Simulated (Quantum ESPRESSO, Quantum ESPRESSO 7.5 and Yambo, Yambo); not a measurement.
**Quasiparticle gap of MoSe2 (2H monolayer) in Yambo**

Aim: the G0W0 gap of MoSe2 (2H monolayer) on PBE, step by step.

Program: Quantum ESPRESSO 7.5 and Yambo 5.3.0. Level of theory: PBE and many-body steps on it, plane waves. Results are calculated unless marked as measured.

**The experiments to reproduce.**

- Gap 1.641 eV: optical gap, neutral exciton X0 emission from PL (not quasiparticle gap); photoluminescence; 10 K; monolayer (exfoliated monolayer, hBN on top, on flat patterned oxide) on SiO2/AlOx pattern on Si (“Atomically Flat Dielectric Patterns for Band Gap Engineering and Lateral Junction Formation in MoSe2 Monolayers”, 2024, arxiv:2409.18518).

- Gap 2.18 eV: direct optical gap from Tauc plot (alpha^2), 1 ML; spectroscopic ellipsometry, Tauc plot; 300 K; monolayer (1 ML MBE film on graphenized SiC, in UHV) on bilayer graphene on 6H-SiC (“Temperature dependence of band gap in MoSe2 grown by molecular beam epitaxy”, 2017, pmc:5557720).

- Gap 2.06 eV: single-particle (transport) gap; ionic liquid gated transistor threshold voltages; monolayer (exfoliated monolayer on SiO2/Si under ionic liquid) (“Semiconducting van der Waals Interfaces as Artificial Semiconductors”, 2018, arxiv:1807.08282).

- Gap 2.25 ± 0.05 eV: electronic gap from STS (direct at K); may be an upper bound; STS dI/dV band-edge fitting; monolayer on HOPG (“Molecular-beam epitaxy of monolayer and bilayer WSe2: A scanning tunneling microscopy/spectroscopy study and deduction of exciton binding energy”, 2015, arxiv:1506.04460).

- Gap 1.481 eV: optical gap, A exciton emission peak from PL; photoluminescence, 532 nm excitation; monolayer (as-grown CVD monolayer film from Na2MoO4-Na2SeO3) on SiO2/Si (“Mixed-Salt Enhanced Chemical Vapor Deposition of Two-Dimensional Transition Metal Dichalcogenides”, 2021, arxiv:2108.11599).

This is a selection; 31 further reports are not listed.

### 1. Set-up

The cell holds 3 atoms: 1 Mo and 2 Se. Cell: a = 3.321 Å, b = 3.321 Å, c = 16.000 Å, α = 90.0°, β = 90.0°, γ = 120.0°. Vacuum lies along c.

Coordinates:

```cif
data_structure
_symmetry_space_group_name_H-M 'P 1'
_symmetry_Int_Tables_number 1
_cell_length_a 3.3212
_cell_length_b 3.3212
_cell_length_c 16.0000
_cell_angle_alpha 90.000
_cell_angle_beta 90.000
_cell_angle_gamma 120.000
_cell_volume 152.84
loop_
_atom_site_label
_atom_site_type_symbol
_atom_site_fract_x
_atom_site_fract_y
_atom_site_fract_z
_atom_site_occupancy
Mo1 Mo 0.33333 0.66667 0.50000 1
Se2 Se 0.66667 0.33333 0.60432 1
Se3 Se 0.66667 0.33333 0.39568 1
```

The structure was relaxed with PBE. The runs that relaxed it are not among those shown.

### 2. Ground state

This step: Quantum ESPRESSO 7.5; DFT, PBE, plane waves, norm-conserving pseudopotentials.

The ground-state density comes first.

Contents of pw.in:

```
&control
  calculation = 'scf'
  prefix = 'x'
  outdir = 'o'
  pseudo_dir = 'pseudo'
/
&system
  ibrav = 0
  nat = 3
  ntyp = 2
  ecutwfc = 104.0
  nbnd = 36
  force_symmorphic = .true.
/
&electrons
  conv_thr = 1e-10
  electron_maxstep = 80
  mixing_beta = 0.5
/
ATOMIC_SPECIES
  Mo 95.95 Mo.upf
  Se 78.971 Se.upf
CELL_PARAMETERS angstrom
  3.3211704779 0.0000000000 0.0000000000
  -1.6605852390 2.8762180041 0.0000000000
  0.0000000000 0.0000000000 16.0000000000
ATOMIC_POSITIONS crystal
  Mo 0.3333333333 0.6666666667 0.5000000000
  Se 0.6666666667 0.3333333333 0.6043208379
  Se 0.6666666667 0.3333333333 0.3956791621
K_POINTS automatic
  12 12 1 0 0 0
```

The run is started by

```bash
OMP_NUM_THREADS=1 mpirun -n 8 pw.x -nk 8 -in pw.in > pw.out
```

Output:

```text
Program PWSCF v.7.5 starts

     This program is part of the open-source Quantum ESPRESSO suite
     for quantum simulation of materials; please cite
         "P. Giannozzi et al., J. Phys.:Condens. Matter 21 395502 (2009);
         "P. Giannozzi et al., J. Phys.:Condens. Matter 29 465901 (2017);
         "P. Giannozzi et al., J. Chem. Phys. 152 154105 (2020);
     in publications or presentations arising from this work. More details at
     Message from routine setup:
     using ibrav=0 with symmetry is DISCOURAGED, use correct ibrav instead

     G-vector sticks info

     bravais-lattice index     =            0
     lattice parameter (alat)  =       6.2761  a.u.
     unit-cell volume          =    1031.4058 (a.u.)^3
     number of atoms/cell      =            3
     number of atomic types    =            2
     number of electrons       =        62.00
     number of Kohn-Sham states=           36
     kinetic-energy cutoff     =     104.0000  Ry
     charge density cutoff     =     416.0000  Ry
     scf convergence threshold =      1.0E-10
     mixing beta               =       0.5000
     number of iterations used =            8  plain     mixing
     Exchange-correlation= PBE
                           (   1   4   3   4   0   0   0)

     celldm(1)=   6.276103  celldm(2)=   0.000000  celldm(3)=   0.000000
     celldm(4)=   0.000000  celldm(5)=   0.000000  celldm(6)=   0.000000

     crystal axes: (cart. coord. in units of alat)
               a(1) = (   1.000000   0.000000   0.000000 )
               a(2) = (  -0.500000   0.866025   0.000000 )
               a(3) = (   0.000000   0.000000   4.817579 )

     reciprocal axes: (cart. coord. in units 2 pi/alat)
               b(1) = (  1.000000  0.577350 -0.000000 )
               b(2) = (  0.000000  1.154701  0.000000 )
               b(3) = (  0.000000 -0.000000  0.207573 )
     Pseudo is Norm-conserving + core correction, Zval = 14.0
     Generated using ONCVPSP code by D. R. Hamann
     Using radial grid of 1640 points,  6 beta functions with:
     Pseudo is Norm-conserving + core correction, Zval = 24.0
     Generated using ONCVPSP code by D. R. Hamann
     Using radial grid of 1214 points,  6 beta functions with:
     Mo               14.00    95.95000     Mo( 1.00)
     Se               24.00    78.97100     Se( 1.00)

     12 Sym. Ops. (no inversion) found

   Cartesian axes

     site n.     atom                  positions (alat units)
         1        Mo     tau(   1) = (  -0.0000000   0.5773503   2.4087893  )
         2        Se     tau(   2) = (   0.5000000   0.2886751   2.9113632  )
         3        Se     tau(   3) = (   0.5000000   0.2886751   1.9062155  )

     number of k points=    19
                       cart. coord. in units 2pi/alat
        k(    1) = (   0.0000000   0.0000000   0.0000000), wk =   0.0138889
        k(    2) = (   0.0000000   0.0962250   0.0000000), wk =   0.0833333
        k(    3) = (   0.0000000   0.1924501   0.0000000), wk =   0.0833333
        k(    4) = (   0.0000000   0.2886751   0.0000000), wk =   0.0833333
        k(    5) = (   0.0000000   0.3849002   0.0000000), wk =   0.0833333
        k(    6) = (   0.0000000   0.4811252   0.0000000), wk =   0.0833333
        k(    7) = (   0.0000000  -0.5773503   0.0000000), wk =   0.0416667
        k(    8) = (   0.0833333   0.1443376   0.0000000), wk =   0.0833333
        k(    9) = (   0.0833333   0.2405626   0.0000000), wk =   0.1666667
        k(   10) = (   0.0833333   0.3367877   0.0000000), wk =   0.1666667
     [... 7 further rows ...]
        k(   18) = (   0.2500000   0.5292377   0.0000000), wk =   0.1666667
        k(   19) = (   0.3333333   0.5773503   0.0000000), wk =   0.0277778

     Dense  grid:   147971 G-vectors     FFT dimensions: (  45,  45, 200)

     Initial potential from superposition of free atoms

     starting charge      61.9984, renormalised to      62.0000
     Starting wfcs are   36 randomized atomic wfcs

     per-process dynamical memory:   123.5 Mb

     Self-consistent Calculation

     iteration #  1     ecut=   104.00 Ry     beta= 0.50

     Threshold (ethr) on eigenvalues was too large:
     Diagonalizing with lowered threshold

     total energy              =   -1493.63002661 Ry
     estimated scf accuracy    <       0.32135269 Ry

     iteration #  2     ecut=   104.00 Ry     beta= 0.50

     total energy              =   -1493.54330845 Ry
     estimated scf accuracy    <       1.48027674 Ry

     iteration #  3     ecut=   104.00 Ry     beta= 0.50

     total energy              =   -1493.75288113 Ry
     estimated scf accuracy    <       0.05473120 Ry

     iteration #  4     ecut=   104.00 Ry     beta= 0.50

     total energy              =   -1493.75685271 Ry
     estimated scf accuracy    <       0.00240112 Ry

     iteration #  5     ecut=   104.00 Ry     beta= 0.50

     total energy              =   -1493.75717523 Ry
     estimated scf accuracy    <       0.00069276 Ry

     iteration #  6     ecut=   104.00 Ry     beta= 0.50

     total energy              =   -1493.75728427 Ry
     estimated scf accuracy    <       0.00003286 Ry

     iteration #  7     ecut=   104.00 Ry     beta= 0.50

     total energy              =   -1493.75728788 Ry
     estimated scf accuracy    <       0.00000038 Ry

     iteration #  8     ecut=   104.00 Ry     beta= 0.50

     total energy              =   -1493.75728798 Ry
     estimated scf accuracy    <       0.00000002 Ry

     iteration #  9     ecut=   104.00 Ry     beta= 0.50

     total energy              =   -1493.75728799 Ry
     estimated scf accuracy    <          9.4E-10 Ry

     iteration # 10     ecut=   104.00 Ry     beta= 0.50

     total energy              =   -1493.75728799 Ry
     estimated scf accuracy    <          1.2E-10 Ry

     iteration # 11     ecut=   104.00 Ry     beta= 0.50

     End of self-consistent calculation

          k = 0.0000 0.0000 0.0000 ( 18441 PWs)   bands (ev):

  -205.7309-205.7309-145.2297-145.2297-145.2297-145.2297-145.1754-145.1754
   -58.8605 -45.4214 -45.4214 -45.4211 -45.4211 -45.3743 -45.3743 -45.3734
   -45.3734 -45.3567 -45.3547 -33.0008 -32.8368 -32.8368 -12.1593 -11.1667
    -3.3670  -0.1302  -0.1302   0.1776   0.8420   0.8420   1.7433   4.8203
     4.8203   5.0519   5.0519   6.2663

          k = 0.0000 0.0962 0.0000 ( 18441 PWs)   bands (ev):

  -205.7309-205.7309-145.2297-145.2297-145.2297-145.2297-145.1754-145.1754
   -58.8591 -45.4214 -45.4212 -45.4211 -45.4209 -45.3743 -45.3743 -45.3735
   -45.3734 -45.3566 -45.3545 -32.9973 -32.8531 -32.8405 -12.0675 -11.1163
    -3.2527  -0.3729  -0.1210  -0.0373   0.6891   0.9938   1.7123   4.5524
     4.6399   4.9111   4.9623   6.4491

          k = 0.0000 0.1925 0.0000 ( 18447 PWs)   bands (ev):

  -205.7309-205.7309-145.2297-145.2297-145.2297-145.2297-145.1754-145.1754
   -58.8554 -45.4212 -45.4212 -45.4204 -45.4202 -45.3744 -45.3743 -45.3738
   -45.3734 -45.3563 -45.3542 -32.9878 -32.8973 -32.8506 -11.8050 -10.9725
    -2.9476  -0.9725  -0.6665   0.2226   0.3251   0.9778   1.5504   4.0487
     4.2911   4.5774   5.2816   6.8411

          k = 0.0000 0.2887 0.0000 ( 18464 PWs)   bands (ev):

     [... further k-points ...]

     highest occupied, lowest unoccupied level (ev):     1.9970    3.4434

!    total energy              =   -1493.75728799 Ry
     estimated scf accuracy    <          6.8E-12 Ry

     The total energy is the sum of the following terms:
     one-electron contribution =   -4368.33903534 Ry
     hartree contribution      =    2121.19125329 Ry
     xc contribution           =    -136.02474459 Ry
     ewald contribution        =     889.41523866 Ry

     convergence has been achieved in  11 iterations

     XML data file, charge density, pseudopotentials, collected wavefunctions

=------------------------------------------------------------------------------=
   JOB DONE.
=------------------------------------------------------------------------------=
```

Run time: 49 s. Hardware: 8 MPI ranks of Arm Neoverse V1, shared host; peak memory 1.6 GiB; 6.5 min of CPU time.

This step gave:

| Quantity | Value |
| --- | --- |
| total energy | -20323.6033 eV |
| gap | 1.446 eV |
| k of the valence top | 0.3333, 0.3333, 0 |
| k of the conduction bottom | 0.3333, 0.3333, 0 |
| least direct gap | 1.446 eV |

The gap is direct, at (0.333, 0.333, 0.000).

### 3. Empty states on the mesh, 6×6×1 mesh, 102 bands

The sums over transitions need many empty states on a uniform mesh; this step solves for them.

Changes to pw.in since step 2:

```diff
@@ -1,3 +1,3 @@
 &control
-  calculation = 'scf'
+  calculation = 'nscf'
   prefix = 'x'
@@ -11,3 +11,3 @@
   ecutwfc = 104.0
-  nbnd = 36
+  nbnd = 102
   force_symmorphic = .true.
@@ -15,5 +15,6 @@
 &electrons
-  conv_thr = 1e-10
+  conv_thr = 1e-9
   electron_maxstep = 80
-  mixing_beta = 0.5
+  diago_full_acc = .true.
+  diago_thr_init = 5e-6
 /
@@ -31,2 +32,2 @@
 K_POINTS automatic
-  12 12 1 0 0 0
+  6 6 1 0 0 0
```

The run is started by

```bash
OMP_NUM_THREADS=1 mpirun -n 8 pw.x -nk 4 -in pw.in > pw.out
```

Output:

```text
[banner, memory and clock lines left out]
Program PWSCF v.7.5 starts

     Atomic positions and unit cell read from directory:
     o/x.save/

     Message from routine setup:
     using ibrav=0 with symmetry is DISCOURAGED, use correct ibrav instead

     bravais-lattice index     =            0
     lattice parameter (alat)  =       6.2761  a.u.
     unit-cell volume          =    1031.4058 (a.u.)^3
     number of atoms/cell      =            3
     number of atomic types    =            2
     number of electrons       =        62.00
     number of Kohn-Sham states=          102
     kinetic-energy cutoff     =     104.0000  Ry
     charge density cutoff     =     416.0000  Ry
     Exchange-correlation= PBE
                           (   1   4   3   4   0   0   0)

     celldm(1)=   6.276103  celldm(2)=   0.000000  celldm(3)=   0.000000
     celldm(4)=   0.000000  celldm(5)=   0.000000  celldm(6)=   0.000000

     crystal axes: (cart. coord. in units of alat)
               a(1) = (   1.000000   0.000000   0.000000 )
               a(2) = (  -0.500000   0.866025   0.000000 )
               a(3) = (   0.000000   0.000000   4.817579 )

     reciprocal axes: (cart. coord. in units 2 pi/alat)
               b(1) = (  1.000000  0.577350 -0.000000 )
               b(2) = (  0.000000  1.154701  0.000000 )
               b(3) = (  0.000000 -0.000000  0.207573 )
     Pseudo is Norm-conserving + core correction, Zval = 14.0
     Generated using ONCVPSP code by D. R. Hamann
     Using radial grid of 1640 points,  6 beta functions with:
     Pseudo is Norm-conserving + core correction, Zval = 24.0
     Generated using ONCVPSP code by D. R. Hamann
     Using radial grid of 1214 points,  6 beta functions with:
     Mo               14.00    95.95000     Mo( 1.00)
     Se               24.00    78.97100     Se( 1.00)

     12 Sym. Ops. (no inversion) found

   Cartesian axes

     site n.     atom                  positions (alat units)
         1        Mo     tau(   1) = (  -0.0000000   0.5773503   2.4087893  )
         2        Se     tau(   2) = (   0.5000000   0.2886751   2.9113632  )
         3        Se     tau(   3) = (   0.5000000   0.2886751   1.9062155  )

     number of k points=     7
                       cart. coord. in units 2pi/alat
        k(    1) = (   0.0000000   0.0000000   0.0000000), wk =   0.0555556
        k(    2) = (   0.0000000   0.1924501   0.0000000), wk =   0.3333333
        k(    3) = (   0.0000000   0.3849002   0.0000000), wk =   0.3333333
        k(    4) = (   0.0000000  -0.5773503   0.0000000), wk =   0.1666667
        k(    5) = (   0.1666667   0.2886751   0.0000000), wk =   0.3333333
        k(    6) = (   0.1666667   0.4811252   0.0000000), wk =   0.6666667
        k(    7) = (   0.3333333   0.5773503   0.0000000), wk =   0.1111111

     Dense  grid:   147971 G-vectors     FFT dimensions: (  45,  45, 200)

     The potential is recalculated from file :
     o/x.save/charge-density

     Starting wfcs are   36 randomized atomic wfcs +   66 random wfcs

     Band Structure Calculation

     End of band structure calculation

          k = 0.0000 0.0000 0.0000 ( 18441 PWs)   bands (ev):

  -205.7309-205.7309-145.2297-145.2297-145.2297-145.2297-145.1754-145.1754
   -58.8605 -45.4214 -45.4214 -45.4211 -45.4211 -45.3743 -45.3743 -45.3734
   -45.3734 -45.3567 -45.3547 -33.0008 -32.8368 -32.8368 -12.1593 -11.1667
    -3.3670  -0.1302  -0.1302   0.1775   0.8420   0.8420   1.7433   4.8203
[...]
32.4119  32.4119  32.6675  32.6675  33.7928  33.7978

          k = 0.0000 0.1925 0.0000 ( 18447 PWs)   bands (ev):

  -205.7309-205.7309-145.2297-145.2297-145.2297-145.2297-145.1754-145.1754
[...]
32.8127  33.2731  33.4203  34.0258  34.2271  34.6504

          k = 0.0000 0.3849 0.0000 ( 18458 PWs)   bands (ev):

  -205.7309-205.7309-145.2297-145.2297-145.2297-145.2297-145.1754-145.1754
[...]
29.3328  29.3630  29.4576  30.1208  30.2036  30.4066  30.8993  31.0685
    31.2270  31.7941  32.4123  32.5022  32.8128  33.4243  33.4802  33.6097
    33.6778  34.6062  35.1281  35.3348  35.4322  36.2222

          k = 0.0000-0.5774 0.0000 ( 18516 PWs)   bands (ev):

     [... further k-points ...]

     highest occupied, lowest unoccupied level (ev):     1.9970    3.4435

     XML data file, pseudopotentials, collected wavefunctions
```

It took 23 s on 8 MPI ranks; peak memory 1.3 GiB.

Numbers from this step:

```
gap                                                           : 1.446 eV
k of the valence top                                          : 0.3333, 0.3333, 0
k of the conduction bottom                                    : 0.3333, 0.3333, 0
least direct gap                                              : 1.446 eV
k points computed                                             : 7
lowest point of the top converged band, above the valence top : 31.80 eV
```

On this mesh the gap is 1.446 eV.

[end of part 1 of 2]

[Paths, hosts, dates, memory and timing lines, banners, echoed tables and standing remarks are left out of the program output.]

[Logs are printed without paths, hosts, clocks, repeated set-up lines and the standing remarks that a program may print on its own settings, such as how far it seeks lower states.]

[Runs of the session that timed out or met a known fault of the program may be left out.]

[Hosts, paths, dates, database ids (printed as entryN), source tags and the programs' standing remarks are cut or masked in the printed files.]
